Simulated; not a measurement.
# Angle-resolved view of the (110) face of bcc Li (6-atom slab)

Aim: the bands that angle-resolved photoemission would see on the (110) face of bcc Li (6-atom slab), and the vacuum level.

Program: an electronic-structure code. Level of theory: DFT, PBEsol, plane-wave PAW, default files, scalar-relativistic. Results are calculated unless marked as measured.

This is a report of a sequence of runs, with most program output left out.

### 1. The structure

The structure is cubic, space group Im-3m (No. 229). The conventional cell has a = 3.509 Å, b = 3.509 Å, c = 3.509 Å, α = 90.00°, β = 90.00°, γ = 90.00°. Li has 8 Li at 3.04 Å nearest.

### 2. The crystal that the slab is cut from

The crystal itself, as given and without relaxation, is the reference for what the surface changes.

input.yaml

```yaml
crystal:
  lattice:
    - [-1.75465, 1.75465, 1.75465]
    - [1.75465, -1.75465, 1.75465]
    - [1.75465, 1.75465, -1.75465]
  atoms:
    - { symbol: Li, position: [0.0, 0.0, 0.0] }
kpoints:
  mp_grid: { grid: [16, 16, 16] }
scf:
  occupations: { method: fermi_dirac, width: 0.05 }
  n_extra_bands: 12
hamiltonian:
  xc: pbesol
  pseudopotentials: { kind: paw }
output:
  forces: true
  stress: true
  efg: { contact_densities: true }
  dos:
    projected: true
    de: 0.05
    e_range: [-30, 12]
    nscf_kmesh: { grid: [22, 22, 22] }
```

On the command line:

```bash
$ dft run input.yaml --threads 4 --pin off --max-ram 10240MiB --backend cpu --events-out ev --progress --plain --runs-dir out
```

Wall time 3 s (4 threads of AMD EPYC 7R13 (Zen 3), shared host); peak memory 0.34 GiB; 6.5 s of CPU time.

This step gave:

| Item | Value |
| --- | --- |
| free energy | -202.9964 eV |
| energy at zero smearing | -202.9943 eV |
| smearing term TS | 0.004309 eV |
| Fermi energy | 0.8167 eV |
| symmetry operations | 48 |
| pressure | -0.7986 GPa |
| zero of energy | Fermi level |
| share of occupied states in no projected shell | 0.0882 of the occupied states in the window |
| DOS at the Fermi level | 0.485 states/eV/cell |

Maxima picked by a test of local sharpness, so broad peaks and shoulders can be missing; peaks within 0.45 eV of a curve's cut are left out. Valence peaks, by row:

```tsv
photon energy (eV)	binding energy (eV)	height (% of the maximum within 13 eV)	main shell	its share (%)
21.2	0.65	100	Li 2s	97.77
40.8	0.7	100	Li 2s	99.02
1487	0.7	100	Li 2s	99.97
9252	0.7	100	Li 2s	100
```

Recipe: projected DOS times atomic cross section and asymmetry factor (unpolarised light, 90° from the beam), occupied states only, Fermi edge at 300 K, a Lorentzian width of 0.1 eV growing by 0.03 eV per eV of binding energy, and a resolution of 0.6 eV. Curves are cut 10 eV under the photon energy, above any shell that the free atom's threshold puts out of reach, or at the lower edge of the window: 5 eV at 21.2 eV, 5 eV at 40.8 eV, 5 eV at 1486.7 eV and 5 eV at 9251.7 eV. Matrix elements of the solid and inelastic losses aren't modelled, nor non-dipole terms, which matter above 3 keV.

How the area divides among the shells (%):

```tsv
shell	21.2 eV	40.8 eV	1486.7 eV	9251.7 eV
Li 2s	98.6	99.3	100.0	100.0
```

Cross sections used, in Mb an electron:

```tsv
shell	21.2 eV	40.8 eV	1486.7 eV	9251.7 eV
Li 2s	0.47	0.14	1.1e-5	2.9e-8
```

At the Fermi level the DOS is 0.48 states/eV a cell.

### 3. Relaxing the atoms

System of this step: Li. The cell holds 6 atoms: 6 Li. Cell: a = 3.039 Å, b = 4.963 Å, c = 25.407 Å, α = 90.0°, β = 90.0°, γ = 144.7°. It derives from Li. How the cell was made: stoichiometric; both faces alike. Regions: L1, 1 atom (1 Li); L2, 1 atom (1 Li); L3, 1 atom (1 Li); mid, 1 atom (1 Li); rest, 2 atoms (2 Li). Vacuum lies along c.

Levels and vacuum steps follow bond lengths, so the atoms are relaxed first. 2 atoms are held to stand for the bulk.

input.yaml

```yaml
crystal:
  lattice:
    - [3.0391429495, 0.0, 0.0]
    - [-4.0521905993, 2.8653314514, 0.0]
    - [0.0, 0.0, 25.4072491361]
  atoms:
    - { symbol: Li, position: [1.0, 1.0, 0.744167503] }
    - { symbol: Li, position: [1.0, 0.5, 0.646500502] }
    - { symbol: Li, position: [1.0, 1.0, 0.548833501] }
    - { symbol: Li, position: [1.0, 0.5, 0.451166499] }
    - { symbol: Li, position: [1.0, 1.0, 0.353499498] }
    - { symbol: Li, position: [1.0, 0.5, 0.255832497] }
kpoints:
  mp_grid: { grid: [16, 16, 1] }
scf:
  occupations: { method: fermi_dirac, width: 0.05 }
  n_extra_bands: 8
hamiltonian:
  xc: pbesol
  pseudopotentials: { kind: paw }
output:
  forces: true
  write_potential: true
  volumetric_format: []
relax:
  f_tol: 0.03
  max_steps: 45
  constraints: [{ sites: [2, 3] }]
```

It took 12 s on 4 threads; peak memory 0.69 GiB.

The steps of the relaxation:

```tsv
step	energy less that of the first step (eV)	largest force component (eV/Å)
1	0.0000	0.1144
2	-0.0250	0.0269
3	-0.0273	0.0054
```

The run keeps the 8 symmetry operations that it works with, so distortions that break them were not tested.

The atoms that moved most (Å):

```tsv
atom	dx	dy	dz	length
Li1	0.000	0.000	-0.293	0.293
Li6	0.000	0.000	0.293	0.293
Li2	0.000	0.000	-0.103	0.103
Li5	0.000	0.000	0.103	0.103
```

The relaxed structure:

```xyz
6
Lattice="3.0391 0.0000 0.0000 -4.0522 2.8653 0.0000 0.0000 0.0000 25.4072" Properties=species:S:1:pos:R:3
Li   -1.0130    2.8653   18.6146
Li    1.0130    1.4327   16.3226
Li   -1.0130    2.8653   13.9443
Li    1.0130    1.4327   11.4629
Li   -1.0130    2.8653    9.0847
Li    1.0130    1.4327    6.7927
```

Numbers from this step:

| Property | Result |
| --- | --- |
| free energy | -1217.4538 eV |
| energy at zero smearing | -1217.4422 eV |
| smearing term TS | 0.02329 eV |
| Fermi energy | -0.7469 eV |
| symmetry operations | 8 |
| work function, upper face | 3.172 eV |
| work function, lower face | 3.172 eV |

The relaxation ends 4.6 meV an atom lower, with a largest force component of 0.0054 eV/Å on the free atoms.

### 4. Layer-resolved bands, DOS and potential

The main run: bands along the zone's path, each state's share in the top and middle regions, the DOS and the planar potential.

input.yaml

```yaml
crystal:
  lattice:
    - [3.0391429495, 0.0, 0.0]
    - [-4.0521905993, 2.8653314514, 0.0]
    - [0.0, 0.0, 25.4072491361]
  atoms:
    - { symbol: Li, position: [1.0, 1.0, 0.7326473164] }
    - { symbol: Li, position: [1.0, 0.5, 0.6424376319] }
    - { symbol: Li, position: [1.0, 1.0, 0.548833501] }
    - { symbol: Li, position: [1.0, 0.5, 0.451166499] }
    - { symbol: Li, position: [1.0, 1.0, 0.3575623681] }
    - { symbol: Li, position: [1.0, 0.5, 0.2673526836] }
kpoints:
  mp_grid: { grid: [20, 20, 1] }
scf:
  occupations: { method: fermi_dirac, width: 0.05 }
  n_extra_bands: 9
hamiltonian:
  xc: pbesol
  pseudopotentials: { kind: paw }
output:
  forces: true
  write_potential: true
  volumetric_format: []
  efg: { contact_densities: true }
  dos:
    projected: true
    de: 0.05
    e_range: [-30, 12]
    method: { smearing: { sigma: 0.15, scheme: gaussian } }
  eigenstates:
    kpoints:
      - [0.5, 0.0, 0.0]
      - [0.45833333, 0.0, 0.0]
      - [0.41666667, 0.0, 0.0]
      - [0.375, 0.0, 0.0]
      - [0.33333333, 0.0, 0.0]
      - [0.29166667, 0.0, 0.0]
      # [... 32 more points ...]
      - [0.05, 0.05, 0.0]
      - [0.025, 0.025, 0.0]
    e_range: [-8.0, 4.0]
    unfold:
      supercell_matrix: [[1, 0, 0], [0, 1, 0], [0, 0, 1]]
      layers:
        axis: 3
        edges: [0.109917, 0.404364, 0.404464, 0.595535, 0.595635, 0.890082]
```

Run time: 10 s. Hardware: 4 threads; peak memory 0.77 GiB.

This step gave:

```
free energy                                    : -1217.4519 eV
energy at zero smearing                        : -1217.4399 eV
smearing term TS                               : 0.02391 eV
Fermi energy                                   : -0.7359 eV
share of occupied states in no projected shell : 0.0909 of the occupied states in the window
DOS at the Fermi level                         : 2.893 states/eV/cell
```

A(k,E), total over k along the path and E. Zero: Fermi level.

Values in eV⁻¹, 12 rows by 16 columns, each cell a mean:
```
1.44 3.17 0.81 0.24 0.25 0.56 0.30 0.36 1.09 1.03 0.51 0.71 0.21 0.30 0.44 0.38
1.31 2.24 1.17 0.38 0.33 1.19 0.38 1.00 1.00 1.11 2.07 1.31 0.63 0.18 1.06 0.63
1.77 1.30 1.04 1.43 1.44 1.08 2.76 2.16 0.97 1.20 2.83 1.12 1.37 1.40 1.14 2.27
0.24 0.78 1.16 1.08 1.08 1.20 2.82 2.09 1.29 1.59 1.16 1.47 1.06 1.09 1.08 2.33
0.06 0.22 1.57 1.07 1.07 1.50 0.61 1.14 1.98 1.32 0.18 1.45 1.10 1.06 1.23 1.13
0.03 0.05 1.28 1.36 1.34 1.50 0.11 0.12 0.35 0.13 0.05 1.04 1.47 1.33 1.71 0.26
0.02 0.02 0.39 1.96 2.00 0.58 0.04 0.04 0.06 0.04 0.03 0.21 1.78 2.04 1.08 0.05
0.01 0.02 0.06 0.47 0.50 0.07 0.02 0.02 0.03 0.02 0.02 0.04 0.31 0.66 0.12 0.03
0.01 0.01 0.03 0.07 0.07 0.03 0.02 0.02 0.02 0.01 0.01 0.02 0.06 0.08 0.04 0.02
0.01 0.01 0.02 0.03 0.03 0.02 0.01 0.01 0.01 0.01 0.01 0.01 0.03 0.03 0.02 0.01
0.01 0.01 0.01 0.02 0.02 0.01 0.01 0.01 0.01 0.01 0.01 0.01 0.02 0.02 0.01 0.01
0.00 0.01 0.01 0.01 0.01 0.01 0.01 0.01 0.01 0.01 0.01 0.01 0.01 0.01 0.01 0.01
```
Columns: k along the path (Å⁻¹) from 0 to 6.74 (not evenly spaced); rows upwards: E (eV) from -7.7 to 2.65.

A(k,E), top over k along the path and E. Zero: Fermi level.

Values in eV⁻¹, 12 rows by 16 columns, each cell a mean:
```
0.46 1.09 0.30 0.06 0.06 0.21 0.11 0.12 0.42 0.38 0.17 0.26 0.06 0.07 0.16 0.14
0.42 0.76 0.45 0.14 0.12 0.44 0.12 0.33 0.36 0.40 0.71 0.48 0.23 0.06 0.40 0.21
0.63 0.43 0.38 0.56 0.57 0.41 0.94 0.74 0.33 0.39 0.94 0.40 0.54 0.54 0.45 0.79
0.08 0.26 0.39 0.41 0.41 0.40 0.93 0.70 0.41 0.54 0.39 0.49 0.39 0.43 0.38 0.77
0.02 0.07 0.53 0.37 0.36 0.50 0.20 0.38 0.69 0.44 0.06 0.48 0.37 0.37 0.41 0.38
0.01 0.02 0.42 0.45 0.44 0.51 0.03 0.04 0.11 0.04 0.02 0.35 0.49 0.44 0.58 0.08
0.01 0.01 0.12 0.67 0.69 0.18 0.01 0.01 0.02 0.01 0.01 0.07 0.60 0.71 0.35 0.02
0.00 0.01 0.02 0.14 0.15 0.02 0.01 0.01 0.01 0.01 0.01 0.01 0.09 0.19 0.04 0.01
0.00 0.00 0.01 0.02 0.02 0.01 0.01 0.01 0.01 0.00 0.00 0.01 0.02 0.02 0.01 0.01
0.00 0.00 0.01 0.01 0.01 0.01 0.00 0.00 0.00 0.00 0.00 0.00 0.01 0.01 0.01 0.00
0.00 0.00 0.00 0.01 0.01 0.00 0.00 0.00 0.00 0.00 0.00 0.00 0.01 0.01 0.00 0.00
0.00 0.00 0.00 0.00 0.00 0.00 0.00 0.00 0.00 0.00 0.00 0.00 0.00 0.00 0.00 0.00
```
Columns: k along the path (Å⁻¹) from 0 to 6.74 (not evenly spaced); rows upwards: E (eV) from -7.7 to 2.65.

A(k,E), middle over k along the path and E. Zero: Fermi level.

Ten even steps from '_' (0.00 eV⁻¹) to '@' (2.38 eV⁻¹), each cell a mean:
```
..--==--..______________________......______________________
..::++..____________________....____::____..________________
..::==....__________....____..____......::....________....__
....--..__..______..__..__..::....__::**--......____........
::::..::..__......__..--::==..____....----..__........__::--
::____::....__....__..::@@++::::::..::::--....__....__..::##
______::....______....::::--::....::::..........____....::::
______..::............--__..::::..::..__..::............::..
________......__....::..____::----::______--....____....::__
________::....::....::________....________..::..::::..::..__
________..::::..::::..____________________..::::....::::____
__________::::::..::________________________::::::::::..____
____________------..__________________________::----::______
______________..________________________________....________
____________________________________________________________
____________________________________________________________
____________________________________________________________
____________________________________________________________
____________________________________________________________
____________________________________________________________
____________________________________________________________
____________________________________________________________
```
Columns: k along the path (Å⁻¹) from 0 to 6.74 (not evenly spaced); rows upwards: E (eV) from -7.7 to 2.65.

Peaks of A(k,E) at the labelled points: for each region the eleven nearest the zero at most, each over 6 % of that point's highest, and the highest may be left out; weight and spread sum the levels within three half widths or 0.3 eV, so near peaks share levels. Peaks of the spectral function:

```tsv
point	weight on	E (eV)	A (1/eV)	weight near the peak	rms spread of levels (eV)
(½,0)	total	0.26	2.653	2	0.148
(½,0)	total	0.52	2.694	2	0.148
(½,0)	total	1.26	2.354	1	0
(½,0)	total	2.2	2.363	1	0
(½,0)	top	0.28	0.812	0.717	0.144
(½,0)	top	0.54	1.1	0.717	0.144
(½,0)	top	1.26	0.703	0.292	0
(½,0)	top	2.2	0.746	0.314	0
(½,0)	middle	0.26	1.034	0.565	0.118
(½,0)	middle	1.26	0.947	0.416	0
(½,0)	middle	2.2	0.87	0.371	0
Γ	total	-3.42	2.76	2	0.134
Γ	total	-3.18	2.83	2	0.134
Γ	total	-2.62	2.441	1	0
Γ	total	-1.84	2.324	1	0
Γ	total	-0.94	2.295	1	0
Γ	total	-0.02	2.425	1	0
Γ	total	0.44	2.385	1	0
Γ	top	-3.18	1.103	0.682	0.129
Γ	top	-2.62	0.778	0.312	0
Γ	top	-1.84	0.777	0.334	0
Γ	top	-0.94	0.797	0.346	0
Γ	top	-0.02	1.033	0.436	0
Γ	top	0.44	0.891	0.369	0
Γ	middle	-3.44	1.158	0.635	0.111
Γ	middle	-2.62	0.883	0.376	0
Γ	middle	-1.84	0.765	0.331	0
Γ	middle	-0.94	0.693	0.307	0
Γ	middle	-0.02	0.337	0.121	0
Γ	middle	0.44	0.572	0.251	0
(0,½)	total	0.04	8.385	6	0.132
(0,½)	top	0.04	2.75	2.006	0.134
(0,½)	middle	0.02	2.89	1.986	0.128
(½,½)	total	0.04	8.385	6	0.132
(½,½)	top	0.04	2.75	2.006	0.134
(½,½)	middle	0.02	2.89	1.986	0.128
(½,−½)	total	0.04	8.385	6	0.132
(½,−½)	top	0.04	2.75	2.006	0.134
(½,−½)	middle	0.02	2.89	1.986	0.128
```

* holds the states left over by the projection beside any projected weight of its own. DOS against E, zero at the Fermi level; read off at these points; values in states/eV/cell:

```tsv
E (eV)	total	Li 2s	Li 2p*
-5.28	0	0	0
-4.97	0	0	0
-4.67	0	0	0
-4.28	0	0	0
-3.98	0	0	0
-3.67	0.00813	0.00811	2.0e-5
-3.38	0.369	0.368	0.00113
-3.08	0.879	0.873	0.00527
-2.67	1.14	1.13	0.0131
-2.38	1.49	1.46	0.0260
-2.08	1.45	1.41	0.0365
-1.77	1.79	1.73	0.0634
-1.48	2.03	1.94	0.0985
-1.07	2.09	1.93	0.162
-0.78	2.48	2.20	0.271
-0.47	2.34	1.98	0.354
-0.17	2.74	2.09	0.650
0.03	2.92	2.02	0.902
0.23	3.63	2.09	1.54
0.33	3.83	1.98	1.84
0.53	3.64	1.63	2.01
0.82	3.46	1.23	2.22
1.12	2.71	0.860	1.85
1.43	2.43	0.583	1.85
1.82	1.73	0.353	1.37
2.12	1.14	0.166	0.973
2.42	1.10	0.116	0.979
2.73	0.974	0.124	0.850
3.02	3.51	1.30	2.21
3.23	5.30	2.21	3.10
3.42	4.92	1.47	3.45
3.73	4.38	0.966	3.42
4.03	3.75	0.648	3.11
```

Sums over each group's atoms; a table of it gives point samples, which can step over narrow peaks. Table of DOS of the group by E, zero at the Fermi level; values in states/eV:

```tsv
E (eV)	other layers: Li 2s	layer 1: Li 2s	layer 2: Li 2s	layer 3: Li 2s	middle: Li 2s
-5.22	0	0	0	0	0
-4.83	0	0	0	0	0
-4.42	0	0	0	0	0
-4.03	0	0	0	0	0
-3.83	7.4e-5	1.7e-5	5.7e-5	7.4e-5	7.4e-5
-3.42	0.0713	0.0168	0.0544	0.0672	0.0672
-3.02	0.316	0.0951	0.221	0.141	0.141
-2.62	0.406	0.154	0.252	0.192	0.192
-2.23	0.467	0.208	0.259	0.242	0.242
-1.82	0.536	0.274	0.262	0.301	0.301
-1.62	0.598	0.323	0.276	0.318	0.318
-1.23	0.595	0.325	0.270	0.313	0.313
-0.82	0.721	0.384	0.337	0.333	0.333
-0.42	0.709	0.384	0.325	0.325	0.325
-0.03	0.707	0.392	0.315	0.311	0.311
0.38	0.651	0.332	0.319	0.283	0.283
0.57	0.557	0.287	0.269	0.232	0.232
0.97	0.358	0.179	0.179	0.170	0.170
1.38	0.235	0.121	0.114	0.104	0.104
1.77	0.123	0.0656	0.0576	0.0569	0.0569
2.17	0.0596	0.0328	0.0268	0.0200	0.0200
2.58	0.0523	0.0268	0.0255	0.0212	0.0212
2.77	0.0561	0.0315	0.0246	0.0192	0.0192
3.17	0.809	0.514	0.295	0.259	0.259
3.58	0.392	0.192	0.199	0.222	0.222
3.98	0.224	0.122	0.102	0.135	0.135
```

This run's widths, added to any smearing of the DOS itself: Gaussian 0.45 eV, Lorentzian 0.2 eV plus 0.03 an eV of depth. Table of intensity by binding energy, zero at the Fermi level; values in % of the maximum within 13 eV:

```tsv
binding energy (eV)	21.2 eV	150 eV	1486.7 eV	5950 eV = 8047.8 eV
-1.0	2.86	2.84	2.85	2.85
-0.5	8.00	7.92	7.91	7.91
0.0	54.2	53.5	53.2	53.2
0.5	98.6	98.3	98.1	98.1
1.0	94.8	95.1	95.6	95.7
1.5	86.5	87.0	87.9	88.0
2.0	73.3	73.7	74.9	75.0
2.5	59.5	59.6	61.0	61.1
3.0	39.7	39.6	40.9	41.1
3.5	15.3	15.1	15.8	15.8
4.0	3.84	3.82	3.95	3.97
4.5	1.82	1.82	1.87	1.87
5.0	1.16	1.16	1.18	1.19
```

Maxima picked by a test of local sharpness, so broad peaks and shoulders can be missing; peaks within 0.45 eV of a curve's cut are left out. Valence peaks, by row:

```tsv
photon energy (eV)	binding energy (eV)	height (% of the maximum within 13 eV)	main shell	its share (%)
21.2	0.65	100	Li 2s	98
150	0.65	100	Li 2s	99.73
1487	0.65	100	Li 2s	99.98
5950	0.65	100	Li 2s	100
8048	0.65	100	Li 2s	100
```

From the Fermi level. Planar mean, electrostatic potential against z:

```tsv
z (Å)	planar mean, electrostatic potential (eV)
0.0	3.17
0.5	3.17
1.0	3.17
1.5	3.17
2.0	3.17
2.5	3.17
3.0	3.16
3.5	3.14
4.0	3.10
4.5	2.97
5.0	2.66
5.5	1.92
6.0	0.368
6.5	-3.24
7.0	-3.48
7.5	0.490
8.0	1.47
8.5	-0.316
9.0	-3.80
9.5	-1.69
10.0	1.36
10.5	1.43
11.0	-1.35
11.5	-3.93
12.0	-0.679
12.5	1.70
13.0	1.50
13.5	-1.50
14.0	-3.94
14.5	-0.555
15.0	1.60
15.5	1.11
16.0	-2.44
16.5	-3.45
17.0	0.311
17.5	1.51
18.0	-0.159
18.5	-4.01
19.0	-2.53
19.5	0.753
20.0	2.10
20.5	2.74
21.0	3.01
21.5	3.11
22.0	3.15
22.5	3.16
23.0	3.17
23.5	3.17
24.0	3.17
24.5	3.17
25.0	3.17
```

Window up to 4.0 eV. Shell moments, by row:

```tsv
element	shell	occupied states an atom	centre of occupied part (eV)	rms width of occupied part (eV)	centre up to the window's top (eV)	rms width up to the window's top (eV)
Li	2s	0.9091	-1.42	0.9094	-0.07616	1.952
Li	2p*	0.09091	-0.6386	0.599	2.114	1.426
```

Recipe: projected DOS times atomic cross section and asymmetry factor (linear light, 10° from the polarisation), occupied states only, Fermi edge at 20 K, a Lorentzian width of 0.2 eV growing by 0.03 eV per eV of binding energy, and a resolution of 0.45 eV. Each atom is damped by exp[−depth/(λ cos θ)], θ = 0° from the normal, λ from the universal curve. Curves are cut 10 eV under the photon energy, above any shell that the free atom's threshold puts out of reach, or at the lower edge of the window: 5.3 eV at 21.2 eV, 5.3 eV at 150 eV, 5.3 eV at 1486.7 eV, 5.3 eV at 5950 eV and 5.3 eV at 8047.8 eV. A star in tables and legends marks shells that hold the states left over by the projection (9.1 % of the filled ones), a stand-in for orbitals that the files don't project on. Matrix elements of the solid and inelastic losses aren't modelled, nor non-dipole terms, which matter above 3 keV.

Share of each shell in the spectrum's area (%), by photon energy:

```tsv
shell	21.2 eV	150 eV	1486.7 eV	5950 eV	8047.8 eV
Li 2s	98.7	99.8	100.0	100.0	100.0
```

Regions along c: top from 15.1 to 22.6 Å, middle from 10.3 to 15.1 Å.

States with weight above 0.08 nearest the zero at (½,0) of the zone, within the window kept, -3.4 to 2.6 eV (levels that the program groups as degenerate share a row):

```tsv
E (eV)	weight, total	weight, top	weight, middle
0.25	1.00	0.27	0.45
0.54	1.00	0.44	0.11
1.26	1.00	0.29	0.42
2.21	1.00	0.31	0.37
```

States with weight above 0.08 nearest the zero at Γ of the zone, within the window kept, -3.4 to 2.6 eV (levels that the program groups as degenerate share a row):

```tsv
E (eV)	weight, total	weight, top	weight, middle
-3.44	1.00	0.25	0.49
-3.17	1.00	0.43	0.14
-2.61	1.00	0.31	0.38
-1.85	1.00	0.33	0.33
-0.93	1.00	0.35	0.31
-0.02	1.00	0.44	0.12
0.44	1.00	0.37	0.25
```

States with weight above 0.08 nearest the zero at (0,½) of the zone, within the window kept, -3.4 to 2.6 eV (levels that the program groups as degenerate share a row):

```tsv
E (eV)	weight, total	weight, top	weight, middle
-0.07	2.00	0.64	0.72
0.06	2.00	0.64	0.71
0.26	2.00	0.72	0.56
```

States with weight above 0.08 nearest the zero at (½,½) of the zone, within the window kept, -3.4 to 2.6 eV (levels that the program groups as degenerate share a row):

```tsv
E (eV)	weight, total	weight, top	weight, middle
-0.07	2.00	0.64	0.72
0.06	2.00	0.64	0.71
0.26	2.00	0.72	0.56
```

The largest force component on a free atom is 0.007 eV/Å, so the atoms are at rest for these settings too. At the Fermi level the DOS is 2.89 states/eV a cell.

### 5. Summary of results

```yaml
work_function: 3.17 eV
```

What this shows: The Fermi level of the (110) face of bcc Li (6-atom slab) lies 3.17 eV below the vacuum. No level with weight over 0.3 between −3.0 and 2.7 eV at the labelled points has over 36 % of its weight in the top region and under 6 % in the middle, the test used here for a surface state; levels near these limits can still be surface states of a thicker slab. Small or evenly spaced maxima in the DOS and spectra can be ripples of the k-mesh or the slab's few quantum-well levels. The slab's own atoms span 11.8 Å, so bulk bands appear as a few quantum-well levels, and states of the two faces can mix.

[Logs are printed without paths, hosts, clocks, repeated set-up lines and the standing remarks that a program may print on its own settings, such as how far it seeks lower states.]

[Hosts, paths, dates, database ids (printed as entryN), source tags and the programs' standing remarks are cut or masked in the printed files.]

[Maps of the electrostatic potential energy from the program leave out the sawtooth potential of an applied field or a dipole correction, so their vacuum need not be flat; work functions include it.]
